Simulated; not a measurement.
## AlH3 (Fd-3m): Al_H, q = −1

Aim: the structure, spin and electronic states of Al_H in AlH3 (Fd-3m) with charge −1. The model is a cell of 64 host atoms with 1 H taken out and 1 Al put in.

Program: an electronic-structure code. Level of theory: plane-wave PAW DFT, PBEsol and r2SCAN; relaxation and single points of a defect supercell at fixed charge in a uniform background. Results are calculated unless marked as measured.

### 1. Set-up

The cell holds 64 atoms: 17 Al and 47 H. Cell: a = 9.021 Å, b = 9.021 Å, c = 9.021 Å, α = 90.0°, β = 90.0°, γ = 90.0°. It derives from AlH3 (space group Fd-3m). Nearest the centre at fractional (0.500, 0.697, 0.500): Al32 at 0.00 Å, Al16 at 1.72 Å, Al6 at 1.72 Å, H58 at 2.36 Å, H48 at 2.36 Å, H42 at 2.36 Å, H64 at 2.36 Å, H20 at 2.51 Å. The cell carries charge −1.

The host's dielectric constants go in as inputs: 3.61 for the electrons alone, 7.73 with the ions, from a response run on this crystal (DFPT, PBEsol) at that run's own cell.

The cell's shortest repeat is 9.0 Å.

Spin is on, and the cell's moment is fixed at 1 μB.

### 2. Relaxing the atoms, PBEsol

Each atom starts 0.05 Å or so off its site in a random direction: a symmetric start keeps its symmetry, and would miss off-centre moves and Jahn–Teller distortions. Forces are taken at one point at (¼, ¼, ¼). The cell holds 1 electron more than the neutral one, with a uniform background that keeps it neutral on the whole. The electron count is odd, so at least one spin is unpaired; this run locks the moment at 1 μB.

Contents of qm1_M1.relax/input.yaml:

```yaml
crystal:
  lattice:
    - [9.02102757, 0.0, 0.0]
    - [0.0, 9.02102757, 0.0]
    - [0.0, 0.0, 9.02102757]
  atoms:
    - { symbol: Al, position: [0.125, 0.375, 0.875] }
    - { symbol: Al, position: [0.125, 0.875, 0.375] }
    - { symbol: Al, position: [0.625, 0.375, 0.375] }
    - { symbol: Al, position: [0.625, 0.875, 0.875] }
    - { symbol: Al, position: [0.375, 0.125, 0.875] }
    - { symbol: Al, position: [0.375, 0.625, 0.375] }
    - { symbol: Al, position: [0.875, 0.125, 0.375] }
    - { symbol: Al, position: [0.875, 0.625, 0.875] }
    - { symbol: Al, position: [0.375, 0.375, 0.625] }
    - { symbol: Al, position: [0.375, 0.875, 0.125] }
    - { symbol: Al, position: [0.875, 0.375, 0.125] }
    - { symbol: Al, position: [0.875, 0.875, 0.625] }
    - { symbol: Al, position: [0.125, 0.125, 0.625] }
    - { symbol: Al, position: [0.125, 0.625, 0.125] }
    - { symbol: Al, position: [0.625, 0.125, 0.125] }
    - { symbol: Al, position: [0.625, 0.625, 0.625] }
    - { symbol: H, position: [0.0, 0.0, 0.30329928] }
    - { symbol: H, position: [0.0, 0.5, 0.80329928] }
    - { symbol: H, position: [0.5, 0.0, 0.80329928] }
    - { symbol: H, position: [0.5, 0.5, 0.30329928] }
    - { symbol: H, position: [0.0, 0.0, 0.69670072] }
    - { symbol: H, position: [0.0, 0.5, 0.19670072] }
    - { symbol: H, position: [0.5, 0.0, 0.19670072] }
    - { symbol: H, position: [0.5, 0.5, 0.69670072] }
    - { symbol: H, position: [0.0, 0.30329928, 0.0] }
    - { symbol: H, position: [0.0, 0.80329928, 0.5] }
    - { symbol: H, position: [0.5, 0.30329928, 0.5] }
    - { symbol: H, position: [0.5, 0.80329928, 0.0] }
    - { symbol: H, position: [0.0, 0.19670072, 0.5] }
    - { symbol: H, position: [0.0, 0.69670072, 0.0] }
    - { symbol: H, position: [0.5, 0.19670072, 0.0] }
    - { symbol: H, position: [0.5, 0.69670072, 0.5] }
    - { symbol: H, position: [0.30329928, 0.0, 0.0] }
    - { symbol: H, position: [0.30329928, 0.5, 0.5] }
    - { symbol: H, position: [0.80329928, 0.0, 0.5] }
    - { symbol: H, position: [0.80329928, 0.5, 0.0] }
    - { symbol: H, position: [0.19670072, 0.0, 0.5] }
    - { symbol: H, position: [0.19670072, 0.5, 0.0] }
    - { symbol: H, position: [0.69670072, 0.0, 0.0] }
    - { symbol: H, position: [0.69670072, 0.5, 0.5] }
    - { symbol: H, position: [0.25, 0.25, 0.94670072] }
    - { symbol: H, position: [0.25, 0.75, 0.44670072] }
    - { symbol: H, position: [0.75, 0.25, 0.44670072] }
    - { symbol: H, position: [0.75, 0.75, 0.94670072] }
    - { symbol: H, position: [0.25, 0.25, 0.55329928] }
    - { symbol: H, position: [0.25, 0.75, 0.05329928] }
    - { symbol: H, position: [0.75, 0.25, 0.05329928] }
    - { symbol: H, position: [0.75, 0.75, 0.55329928] }
    - { symbol: H, position: [0.25, 0.44670072, 0.75] }
    - { symbol: H, position: [0.25, 0.94670072, 0.25] }
    - { symbol: H, position: [0.75, 0.44670072, 0.25] }
    - { symbol: H, position: [0.75, 0.94670072, 0.75] }
    - { symbol: H, position: [0.25, 0.05329928, 0.75] }
    - { symbol: H, position: [0.25, 0.55329928, 0.25] }
    - { symbol: H, position: [0.75, 0.05329928, 0.25] }
    - { symbol: H, position: [0.75, 0.55329928, 0.75] }
    - { symbol: H, position: [0.44670072, 0.25, 0.75] }
    - { symbol: H, position: [0.44670072, 0.75, 0.25] }
    - { symbol: H, position: [0.94670072, 0.25, 0.25] }
    - { symbol: H, position: [0.94670072, 0.75, 0.75] }
    - { symbol: H, position: [0.05329928, 0.25, 0.75] }
    - { symbol: H, position: [0.05329928, 0.75, 0.25] }
    - { symbol: H, position: [0.55329928, 0.25, 0.25] }
    - { symbol: H, position: [0.55329928, 0.75, 0.75] }
  supercell: [1, 1, 1]
  defects: [{ substitution: { at: 31, symbol: Al } }]
total_charge: -1
basis:
  ecutwfc: 420
  xc_grid: 2
hamiltonian:
  xc: pbesol
kpoints:
  mp_grid: { grid: [1, 1, 1], shift: [0.25, 0.25, 0.25] }
magnetization:
  spin_polarized: true
  initial_magnetization: 1
  spin_locking: { lock_magnetization: hard }
scf:
  occupations: { method: fixed }
  max_iter: 80
output:
  forces: true
  charged_corrections: { epsilon: 3.61, static_epsilon: 7.73 }
relax:
  f_tol: 0.02
  max_steps: 80
  random_displacement: { amplitude: 0.05, seed: 3761 }
checkpoint:
  write: "../qm1_M1.relax.run"
  compress: false
  write_wavefunctions: true
  write_every: 100000
```

Started as:

```console
$ dft run input.yaml --threads 4 --pin off --max-ram 7536MiB --backend cpu --events-out ev --progress --plain --runs-dir out
```

Numbers of over 12 decimals in the logs are rounded to 6 here.

Log:

```text
[... repeated set-up lines and file paths are left out, and long positions are rounded to six places ...]
Engine: dft, aarch64-unknown-linux-gnu
Pseudopotentials: kind: paw
Pseudopotential: Al, paw, valence charge 3, recommended cutoff 420 eV (normal), Al.paw
Pseudopotential: H, paw, valence charge 1, recommended cutoff 420 eV (normal), H.paw
Functional definition: PBEsol
  exchange = pbesol_x
  correlation = pbesol_c
Crystal: 64 atoms, lattice volume = 734.122 Å³
Basis set: ecut = 420 eV, 14363 PW (Γ), exchange–correlation on 128×128×128 points (8 copies of the dense FFT grid, shifted against one another)
Bands: 114, of which v1, the nominal top of the filled ones, is band 50 counted from 1 (49 counted from 0)
Symmetry: 1 space group operations
k-points: 1
Non-local potential: Al, projectors of the file, l = 0: 2, l = 1: 2, l = 2: 1
Non-local potential: H, projectors of the file, l = 0: 2, l = 1: 1
PAW form: soft (Blöchl's): semilocal exchange-correlation on the pseudo side does not see the compensation charge
PAW frozen core: Al, regenerated for the run's functional, and the local potential with it (the file was generated under x = pbe(κ = 0.804, μ = 0.219515), c = pbe(β = 0.066725))
PAW one-centre angular grid: Al, 110 points (default); XC on 64 Gauss nodes
PAW one-centre angular grid: H, 110 points (default); XC on 64 Gauss nodes
Initial density: superposition of atomic densities (chi_scale 0.1, normalization cell, long waves kept (reshape's long-wave potential 0.07 eV rms))
Starting moments: Σ|m| = 1 μB on 64 of 64 sites
Initial wavefunctions: pseudopotential atomic-orbital guess
Functional: x = pbesol(κ = 0.804, μ = 0.123457), c = pbesol(β = 0.046)
SCF iter   1: F=—  HF=-9647.259036 eV  |F-HF|=—  |Δ(HF+E_count)|=         —  Δρ=3.74e-2 (↑3.70e-2 ↓3.74e-2)  dr2=3.81e1  dr2_m=5.33e-2  M=1.000 μB ∫|m|=1.012 μB  β_m=0.30  ethr=3.10e-3  ⟨swp⟩=4.0  Hψ=790  notcnv=0  defer=118
preconditioner: auto → Resta (q_TF=auto, 1.954 Å⁻¹)  ε∞=2.5  [insulator: Δε(μ)=0.167 eV  Ē_g=11.146 eV  n_scr=80 (ndim 8)  ℏωp=13.6 eV  f_vac=0.007  ε∞_Penn≈2.5]
spin=Collinear: Resta preconditioning applied to the charge; magnetization (m = ρ↑ − ρ↓) channel mixes plain (no charge-response kernel on spin).
SCF iter   2: F=—  HF=-9639.972881 eV  |F-HF|=—  |Δ(HF+E_count)|=    7.29e0  Δρ=2.52e-2 (↑2.46e-2 ↓2.52e-2)  dr2=1.71e1  dr2_m=2.42e-2  M=1.000 μB ∫|m|=1.009 μB  β_m=0.60  ethr=3.10e-3  ⟨swp⟩=3.5  Hψ=350  notcnv=0  defer=123
SCF iter   3: F=—  HF=-9633.856140 eV  |F-HF|=—  |Δ(HF+E_count)|=    6.12e0  Δρ=2.27e-3 (↑2.27e-3 ↓2.22e-3)  dr2=2.62e-1  dr2_m=1.46e-3  M=1.000 μB ∫|m|=1.047 μB  β_m=0.64  ethr=3.10e-3  ⟨swp⟩=2.0  Hψ=355  notcnv=0  defer=117
SCF iter   4: F=—  HF=-9633.919834 eV  |F-HF|=—  |Δ(HF+E_count)|=   6.37e-2  Δρ=1.08e-3 (↑1.08e-3 ↓1.01e-3)  dr2=4.98e-2  dr2_m=2.77e-4  M=1.000 μB ∫|m|=1.060 μB  β_m=0.82  ethr=2.65e-4  ⟨swp⟩=3.0  Hψ=203  notcnv=0  defer=125
SCF iter   5: F=—  HF=-9633.986724 eV  |F-HF|=—  |Δ(HF+E_count)|=   6.69e-2  Δρ=4.39e-4 (↑4.39e-4 ↓3.81e-4)  dr2=1.33e-2  dr2_m=1.63e-5  M=1.000 μB ∫|m|=1.066 μB  β_m=0.74  ethr=5.03e-5  ⟨swp⟩=2.5  Hψ=205  notcnv=0  defer=125
SCF iter   6: F=—  HF=-9633.990631 eV  |F-HF|=—  |Δ(HF+E_count)|=   3.91e-3  Δρ=1.98e-4 (↑1.74e-4 ↓1.98e-4)  dr2=2.22e-3  dr2_m=4.07e-6  M=1.000 μB ∫|m|=1.067 μB  β_m=0.71  ethr=1.34e-5  ⟨swp⟩=2.0  Hψ=169  notcnv=0  defer=125
SCF iter   7: F=—  HF=-9633.992755 eV  |F-HF|=—  |Δ(HF+E_count)|=   2.12e-3  Δρ=5.67e-5 (↑5.67e-5 ↓5.46e-5)  dr2=1.09e-4  dr2_m=3.77e-6  M=1.000 μB ∫|m|=1.068 μB  β_m=0.77  ethr=2.24e-6  ⟨swp⟩=2.5  Hψ=300  notcnv=0  defer=125
SCF iter   8: F=—  HF=-9633.993273 eV  |F-HF|=—  |Δ(HF+E_count)|=   5.18e-4  Δρ=2.54e-5 (↑2.50e-5 ↓2.54e-5)  dr2=8.05e-6  dr2_m=3.11e-6  M=1.000 μB ∫|m|=1.069 μB  β_m=0.83  ethr=1.10e-7  ⟨swp⟩=2.5  Hψ=221  notcnv=0  defer=125
SCF iter   9: F=—  HF=-9633.993331 eV  |F-HF|=—  |Δ(HF+E_count)|=   5.82e-5  Δρ=2.24e-5 (↑2.24e-5 ↓2.02e-5)  dr2=8.11e-7  dr2_m=2.98e-6  M=1.000 μB ∫|m|=1.071 μB  β_m=0.91  ethr=8.13e-9  ⟨swp⟩=4.5  Hψ=535  notcnv=0
SCF iter  10: F=—  HF=-9633.993349 eV  |F-HF|=—  |Δ(HF+E_count)|=   1.78e-5  Δρ=2.11e-5 (↑2.11e-5 ↓1.98e-5)  dr2=2.03e-7  dr2_m=2.79e-6  M=1.000 μB ∫|m|=1.073 μB  β_m=0.96  ethr=8.19e-10  ⟨swp⟩=4.0  Hψ=533  notcnv=0
SCF iter  11: F=—  HF=-9633.993367 eV  |F-HF|=—  |Δ(HF+E_count)|=   1.75e-5  Δρ=2.04e-5 (↑2.04e-5 ↓1.88e-5)  dr2=1.50e-7  dr2_m=2.57e-6  M=1.000 μB ∫|m|=1.076 μB  β_m=0.98  ethr=2.05e-10  ⟨swp⟩=4.0  Hψ=534  notcnv=0
SCF iter  12: F=—  HF=-9633.993396 eV  |F-HF|=—  |Δ(HF+E_count)|=   2.93e-5  Δρ=1.86e-5 (↑1.86e-5 ↓1.73e-5)  dr2=1.21e-7  dr2_m=2.17e-6  M=1.000 μB ∫|m|=1.083 μB  β_m=0.31  ethr=1.51e-10  ⟨swp⟩=4.0  Hψ=535  notcnv=0
SCF iter  13: F=—  HF=-9633.993452 eV  |F-HF|=—  |Δ(HF+E_count)|=   5.58e-5  Δρ=1.44e-5 (↑1.44e-5 ↓1.40e-5)  dr2=2.75e-7  dr2_m=1.32e-6  M=1.000 μB ∫|m|=1.100 μB  β_m=0.53  ethr=1.22e-10  ⟨swp⟩=5.0  Hψ=634  notcnv=0
SCF iter  14: F=—  HF=-9633.993505 eV  |F-HF|=—  |Δ(HF+E_count)|=   5.37e-5  Δρ=9.18e-6 (↑9.18e-6 ↓8.22e-6)  dr2=1.41e-6  dr2_m=2.97e-7  M=1.000 μB ∫|m|=1.131 μB  β_m=1.00  ethr=1.22e-10  ⟨swp⟩=5.0  Hψ=635  notcnv=0
SCF iter  15: F=-9633.993502 eV  HF=-9633.993501 eV  |F-HF|=6.64e-7  |Δ(HF+E_count)|=   4.36e-6  Δρ=9.09e-6 (↑9.09e-6 ↓7.28e-6)  dr2=5.39e-7  dr2_m=3.82e-7  M=1.000 μB ∫|m|=1.127 μB  β_m=0.38  ethr=1.22e-10  ⟨swp⟩=4.0  Hψ=478  notcnv=0
SCF iter  16: F=-9633.993514 eV  HF=-9633.993514 eV  |F-HF|=2.68e-7  |Δ(HF+E_count)|=   1.31e-5  Δρ=6.41e-6 (↑6.41e-6 ↓5.69e-6)  dr2=1.15e-6  dr2_m=6.89e-8  M=1.000 μB ∫|m|=1.143 μB  β_m=1.00  ethr=1.22e-10  ⟨swp⟩=5.0  Hψ=538  notcnv=0
SCF iter  17: F=-9633.993515 eV  HF=-9633.993515 eV  |F-HF|=3.62e-7  |Δ(HF+E_count)|=   8.01e-7  Δρ=5.28e-6 (↑5.28e-6 ↓4.47e-6)  dr2=9.17e-7  dr2_m=2.57e-8  M=1.000 μB ∫|m|=1.159 μB  β_m=1.00  ethr=1.22e-10  ⟨swp⟩=5.0  Hψ=540  notcnv=0
SCF iter  18: F=-9633.993516 eV  HF=-9633.993516 eV  |F-HF|=6.70e-8  |Δ(HF+E_count)|=   6.56e-7  Δρ=2.03e-6 (↑2.03e-6 ↓1.70e-6)  dr2=1.55e-7  dr2_m=6.55e-9  M=1.000 μB ∫|m|=1.148 μB  ethr=1.22e-10  ⟨swp⟩=4.0  Hψ=533  notcnv=0
at 1 of the mixer's solves, the last at iteration 14, it left a direction of its history that read negative out of its fit and stepped the other way along it
SCF 1 converged in 18 iterations: F = -9633.993516 eV  dr2 = 1.55e-7
  greatest PAW one-centre occupation: 0.697 electrons in one spin orbital (limit 2), on the Al atom at site 31 (counted from 0), in its partial waves of l = 0
[...]
relax step   9: F+E_penalty+E_count = -9646.77973158 eV  Δ(F+E_penalty+E_count) = -1.550e-1 eV  max|allowed force component| = 2.374e-1 eV/Å  Δτ_max = 0.2000 Å  (7 SCF iters, dr2 threshold 1.74e-5 eV, accepted)
relax step  10: F+E_penalty+E_count = -9646.82348543 eV  Δ(F+E_penalty+E_count) = -4.375e-2 eV  max|allowed force component| = 1.782e-1 eV/Å  Δτ_max = 0.1930 Å  (7 SCF iters, dr2 threshold 7.93e-6 eV, accepted)
relax step  11: F+E_penalty+E_count = -9646.84890829 eV  Δ(F+E_penalty+E_count) = -2.542e-2 eV  max|allowed force component| = 7.159e-2 eV/Å  Δτ_max = 0.0578 Å  (6 SCF iters, dr2 threshold 1.45e-5 eV, accepted)
relax step  12: F+E_penalty+E_count = -9646.84810719 eV  Δ(F+E_penalty+E_count) = +8.011e-4 eV  max|allowed force component| = 8.682e-2 eV/Å  Δτ_max = 0.0449 Å  (7 SCF iters, dr2 threshold 8.27e-7 eV, rejected (line search))
SCF iter   1: F=—  HF=-9646.857438 eV  |F-HF|=—  |Δ(HF+E_count)|=         —  Δρ=7.56e-4 (↑7.18e-4 ↓7.56e-4)  dr2=1.19e-2  dr2_m=2.00e-5  M=1.000 μB ∫|m|=1.065 μB  β_m=0.30  ethr=1.34e-4  ⟨swp⟩=4.0  Hψ=430  notcnv=0  defer=118
SCF iter   2: F=—  HF=-9646.855715 eV  |F-HF|=—  |Δ(HF+E_count)|=   1.72e-3  Δρ=5.31e-4 (↑5.03e-4 ↓5.31e-4)  dr2=5.66e-3  dr2_m=1.19e-5  M=1.000 μB ∫|m|=1.065 μB  β_m=0.64  ethr=1.21e-5  ⟨swp⟩=1.0  Hψ=244  notcnv=0  defer=113
SCF iter   3: F=—  HF=-9646.854245 eV  |F-HF|=—  |Δ(HF+E_count)|=   1.47e-3  Δρ=2.86e-5 (↑2.86e-5 ↓2.82e-5)  dr2=3.88e-5  dr2_m=3.68e-7  M=1.000 μB ∫|m|=1.065 μB  β_m=0.65  ethr=5.72e-6  ⟨swp⟩=2.5  Hψ=206  notcnv=0  defer=116
SCF iter   4: F=—  HF=-9646.854430 eV  |F-HF|=—  |Δ(HF+E_count)|=   1.85e-4  Δρ=9.82e-6 (↑9.82e-6 ↓9.62e-6)  dr2=4.41e-6  dr2_m=6.39e-8  M=1.000 μB ∫|m|=1.065 μB  β_m=0.71  ethr=3.92e-8  ⟨swp⟩=2.5  Hψ=210  notcnv=0  defer=112
SCF iter   5: F=—  HF=-9646.854431 eV  |F-HF|=—  |Δ(HF+E_count)|=   7.94e-7  Δρ=3.47e-6 (↑3.47e-6 ↓3.01e-6)  dr2=5.85e-7  dr2_m=1.27e-8  M=1.000 μB ∫|m|=1.065 μB  β_m=0.78  ethr=4.45e-9  ⟨swp⟩=3.0  Hψ=215  notcnv=0  defer=112
iter 6 did not close the SCF: its close was put off for a magnetic moment that had not settled (scf_convergence_deferred on its scf_iter line)
SCF iter   6: F=-9646.854431 eV  HF=-9646.854431 eV  |F-HF|=7.79e-8  |Δ(HF+E_count)|=   4.00e-7  Δρ=9.40e-7 (↑9.40e-7 ↓8.56e-7)  dr2=4.90e-8  dr2_m=8.43e-10  M=1.000 μB ∫|m|=1.065 μB  β_m=0.89  ethr=1.01e-10  ⟨swp⟩=4.0  Hψ=522  notcnv=0
SCF iter   7: F=-9646.854431 eV  HF=-9646.854431 eV  |F-HF|=8.35e-9  |Δ(HF+E_count)|=   8.62e-8  Δρ=2.69e-7 (↑2.69e-7 ↓2.26e-7)  dr2=6.02e-9  dr2_m=3.80e-11  M=1.000 μB ∫|m|=1.065 μB  ethr=4.95e-11  ⟨swp⟩=1.5  Hψ=452  notcnv=0
SCF 13 converged in 7 iterations: F = -9646.854431 eV  dr2 = 6.02e-9
relax step  13: F+E_penalty+E_count = -9646.85443105 eV  Δ(F+E_penalty+E_count) = -5.523e-3 eV  max|allowed force component| = 1.550e-2 eV/Å  Δτ_max = 0.0218 Å  (7 SCF iters, accepted)
NSCF: frozen V_eff on 1 k-points
the band table was solved once a step of the walk had ended and its energy, with any forces and stress, was formed, with the checks that follow a solve (1776 applications of the Hamiltonian). They found nothing against the state; [...]
SCF converged after 7 iterations
Stability checked in part: among states of this total moment the steps that led to this state did not find it unstable. No probe was made; neither looks for a lower state of another moment (fixed_total_moment; see scf.lower_state_search)
Magnetization: 1.0000 μB (50.0000 up, 49.0000 down)
Absolute magnetization: 1.0670 μB (∫|ρ↑−ρ↓|, with the PAW one-centre terms)
Spin contamination: 0.0009 ħ² per cell (⟨S²⟩ above its minimum at these occupations)
Per-site moments (μB) at R_I (Å): [(0.0060323, 0.706904), (0.00524739, 0.701265), (0.00278598, 0.701442), [... 61 left out ...]
Free energy (F): -9646.854431 eV
Harris-Foulkes:  -9646.854431 eV  (|F-HF|=8.35e-9)
Internal energy: -9646.854431 eV  (E = F + TS)
E sigma→0 (E₀):  -9646.854431 eV
Fermi energy:    3.134975 (↑ 3.134975, ↓ 1.044215) eV
--- Per-component energies (eV) ---
  E_band       = -355.011713
  E_kinetic    = 1058.079261
  E_local      = -1531.502210  (includes V_loc(G=0)·N_el)
  E_nonlocal   = 239.856726
  E_hartree    = 507.765049
  E_xc         = -1091.895916
  E_vxc        = -1045.532407  (∫ρ·V_xc dr)
  E_paw        = -7753.956772  (= ΣΔE_a)
  E_vpaw       = -91.385212  (= ΣTr[D̂ρ^β])
  E_aug_tail   = -0.058204  (compensation charges beyond the density's cutoff)
  E_ewald      = -1075.467729
  E_core_change = 0.325363  (= ΣΔE_core)
  E_smearing   = -0.000000  (= −TS)
  E_closure    = 0.000000  (closes the sum)
  E_deformation_potential = -7.751062  (in the stress; not in F)
  Σ components = -9646.854431   (vs F -9646.854431, Δ=0.00e0)
--- Forces (eV/Å), atoms counted from 1 ---
  atom   1  Al     0.00027906    -0.00553014    -0.00220937
  atom   2  Al    -0.00552940     0.00328772    -0.00143879
  [... 3 atoms left out ...]
  atom   6  Al     0.00678237    -0.01278217     0.01088553
  [... 9 atoms left out ...]
  atom  16  Al     0.00586923     0.00560869     0.00395321
  [... 3 atoms left out ...]
  atom  20  H      0.00240564    -0.00698867     0.00102320
  [... 3 atoms left out ...]
  atom  24  H     -0.00046342    -0.00792429     0.00568349
  [... 7 atoms left out ...]
  atom  32  Al     0.01494047     0.00054008     0.00693032
  [... 1 atom left out ...]
  atom  34  H      0.00066359    -0.00356511     0.00180384
  [... 7 atoms left out ...]
  atom  42  H      0.00624163    -0.00361349    -0.01375842
  [... 5 atoms left out ...]
  atom  48  H     -0.00361164    -0.00198529    -0.00286252
  [... 9 atoms left out ...]
  atom  58  H     -0.01549709    -0.00307674     0.00406584
  [... 5 atoms left out ...]
  atom  64  H     -0.00423372    -0.00004086    -0.00416749
  max |Σ_I F_I| component: 3.36e-5 eV/Å
--- Charged-cell corrections in eV (Makov–Payne, q = -1.000 e, ε = 7.730) ---
  F (periodic)     = -9646.854431  (uncorrected; the corrections below are reported, never added to it)
  E_corr1          = +0.292948  (monopole, q²α_M/2εL)
  F Makov-Payne    = -9646.561483  (F + E_corr1; no measured alignment; for a localised charge, not one spread in a band: unchecked)
  no potential alignment in this run, which stands beside a crystal: run the host's input off dft write-host-input, and read the two finished runs by dft place-levels (neither reads a slab, a wire or a sheet, whose cell leaves a vacuum)
--- Band table (eV) ---
  k-point 0 ↑: bands = ["-8.7157", "-8.2060", "-8.1650", "-8.0236", [... 106 left out ...] "9.6325", "9.8446", "9.8682", "9.9976"]
  k-point 0 ↓: bands = ["-8.6734", "-8.1554", "-8.1411", "-7.9768", [... 106 left out ...] "9.6766", "9.8858", "9.8999", "10.0404"]
--- Relaxed structure (13 steps of the walk, 12 accepted, 0 SCFs on fresh bases) ---
  F+E_penalty+E_count = -9646.85443105 eV   max|allowed force component| = 1.550e-2 eV/Å
  atoms:
    - { symbol: Al, position: [0.124849, 0.370189, 0.877762] }
    - { symbol: Al, position: [0.131425, 0.880383, 0.373883] }
    [... 3 atoms left out ...]
    - { symbol: Al, position: [0.393220, 0.611845, 0.391822] }
    [... 9 atoms left out ...]
    - { symbol: Al, position: [0.611817, 0.626035, 0.610757] }
    [... 3 atoms left out ...]
    - { symbol: H, position: [0.504533, 0.490119, 0.294502] }
    [... 3 atoms left out ...]
    - { symbol: H, position: [0.498882, 0.492876, 0.699188] }
    [... 7 atoms left out ...]
    - { symbol: Al, position: [0.470942, 0.884453, 0.474271] }
    [... 1 atom left out ...]
    - { symbol: H, position: [0.296050, 0.489178, 0.502471] }
    [... 7 atoms left out ...]
    - { symbol: H, position: [0.280555, 0.774896, 0.452671] }
    [... 5 atoms left out ...]
    - { symbol: H, position: [0.751165, 0.745193, 0.544630] }
    [... 9 atoms left out ...]
    - { symbol: H, position: [0.453801, 0.775594, 0.281145] }
    [... 5 atoms left out ...]
    - { symbol: H, position: [0.546093, 0.744607, 0.750603] }
```

Wall time 88 s (4 threads of Arm Neoverse V1, shared host); peak memory 1.2 GiB.

Relaxation path:

| step | energy less that of the first step (eV) | largest force component (eV/Å) |
| --- | --- | --- |
| 1 | 0.0000 | 16.3728 |
| 2 | -7.4503 | 7.6104 |
| 3 | -9.5369 | 4.8547 |
| 4 | -10.5070 | 4.3960 |
| 5 | -11.4169 | 2.7430 |
| 6 | -12.0055 | 1.4180 |
| 7 | -12.3628 | 0.9371 |
| 8 | -12.6312 | 0.3514 |
| 9 | -12.7862 | 0.2374 |
| 10 | -12.8300 | 0.1782 |
| 11 | -12.8554 | 0.0716 |
| 12 | -12.8546 | 0.0868 |
| 13 | -12.8609 | 0.0155 |

Relaxation step 12 was tried and not accepted.

The atoms that moved most (Å, from the sites as typed, ahead of the random displacement, the mean shift of all atoms taken out):

| atom | dx | dy | dz | length |
| --- | --- | --- | --- | --- |
| Al32 | -0.267 | 1.693 | -0.226 | 1.729 |
| H58 | 0.059 | 0.230 | 0.287 | 0.372 |
| H42 | 0.270 | 0.224 | 0.060 | 0.356 |
| Al6 | 0.159 | -0.120 | 0.158 | 0.254 |
| Al16 | -0.124 | 0.008 | -0.122 | 0.175 |
| H54 | 0.100 | 0.098 | 0.099 | 0.171 |
| H50 | -0.060 | 0.129 | -0.062 | 0.155 |
| H30 | 0.005 | -0.131 | 0.000 | 0.131 |

The largest force component ends at 0.0155 eV/Å, within the tolerance of 0.02 eV/Å. The energy fell by 12.86 eV, counted from the randomly displaced start.

Neighbours of Al32 at the end:

| atom | distance (Å) |
| --- | --- |
| H42 | 1.991 |
| H58 | 2.006 |
| Al6 | 2.663 |
| H37 | 2.751 |
| H23 | 2.786 |
| H64 | 2.875 |
| H48 | 2.893 |
| Al16 | 2.927 |

[end of part 1 of 2]

[Logs are printed without paths, hosts, clocks, repeated set-up lines and the standing remarks that a program may print on its own settings, such as how far it seeks lower states.]

[Hosts, paths, dates, database ids (printed as entryN), source tags and the programs' standing remarks are cut or masked in the printed files.]

[A defect's name tells the site on which it was built; relaxed atoms can leave that site.]

[For some hosts the program warned that the k-mesh of the response run may be too coarse for force constants and the static dielectric constant; such warnings are not shown here.]
